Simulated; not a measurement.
## LiPb (Pm-3m): heat capacity C_V against temperature, fitted and tested on a withheld row

The database entry behind the starting cell is an old determination (1941), so it need not match the best structure at ambient conditions.

System: LiPb (Pm-3m), 1 Li and 1 Pb in the cell. Cell as run: a = 3.514, b = 3.514, c = 3.514 Å, angles 90.0, 90.0, 90.0°, 2 atoms. From the study “LiPb (Pm-3m): from the cell to its phonons”.

Method: DFT PBEsol, scalar-relativistic, plane waves, PseudoDojo norm-conserving pseudopotentials. Settings shared by all rows: cutoff 1006.82 eV, 12×12×12 k-mesh, 4×4×4 q-mesh, Methfessel-Paxton occupations, smearing width 0.15 eV. The program's warnings: eigensolver not converged. The phonon runs are without spin polarisation, although the cell has an odd electron count. Spin-orbit coupling is left out, which can matter for the heavy elements here. A phonon run warned that its eigensolver left some bands unconverged in a pass. These are harmonic frequencies at zero temperature: anharmonic shifts, linewidths and thermal expansion are left out.

Harmonic thermodynamic functions per atom, from the density of states. Interpolated from a 4×4×4 q mesh.

Computed values, one withheld:

```
temperature (K)  heat capacity C_V (J/mol-atom/K)
              0                              0.00
             50                             11.12
            100                             16.60
            200                             21.90
            300                                 ?
            400                             24.09
            500                             24.39
            600                             24.56
            700                             24.66
            800                             24.72
            900                             24.77
           1000                             24.80
```

**Question.** Fit the rows given and predict the heat capacity C_V at temperature = 300 K.

**Law.** At high temperature the harmonic heat capacity approaches 3R as C_V = 3R (1 − Θ²/20T² + b/T⁴), a parabola in 1/T², with Θ the second-moment Debye temperature. Only rows above 0.85 × 3R are used. In symbols, C_V = c0 + c1 w + c2 w², w = 10⁴/T², with heat capacity C_V in J/mol-atom/K.

**Fit.** Least squares on 8 rows gives c0 = 24.9418, c1 = -14.0893 and c2 = 7.6873.

```
temperature (K)         w  computed     fit  computed − fit
            200      0.25     21.90  21.900           0.000
            400    0.0625     24.09  24.091          -0.001
            500      0.04     24.39  24.391          -0.001
            600  0.027778     24.56  24.556           0.004
            700  0.020408     24.66  24.657           0.003
            800  0.015625     24.72  24.724          -0.004
            900  0.012346     24.77  24.769           0.001
           1000      0.01     24.80  24.802          -0.002
```

The intercept, 24.94, stands against 3R = 24.94 J/(mol K). From the linear term, Θ = √(−20 × 10⁴ c1 / c0) = 336 K.

**Prediction.** At temperature = 300 K, w = 0.11111, so the law predicts 23.471 J/mol-atom/K. The computed value is 23.47 J/mol-atom/K, within one unit of its last digit of the prediction. The row lies between fitted rows, so this is an interpolation. The miss is of the size of the rounding of the printed values.

The run (DFPT phonons, PBEsol, LiPb, 2 atoms, k-mesh 12×12×12, cutoff 1006.8 eV, q-mesh 4×4×4) took 6.6 min on 4 threads of Arm Neoverse V2, shared host.

[Logs are printed without paths, hosts, clocks, repeated set-up lines and the standing remarks that a program may print on its own settings, such as how far it seeks lower states.]

[Hosts, paths, dates, database ids (printed as entryN), source tags and the programs' standing remarks are cut or masked in the printed files.]
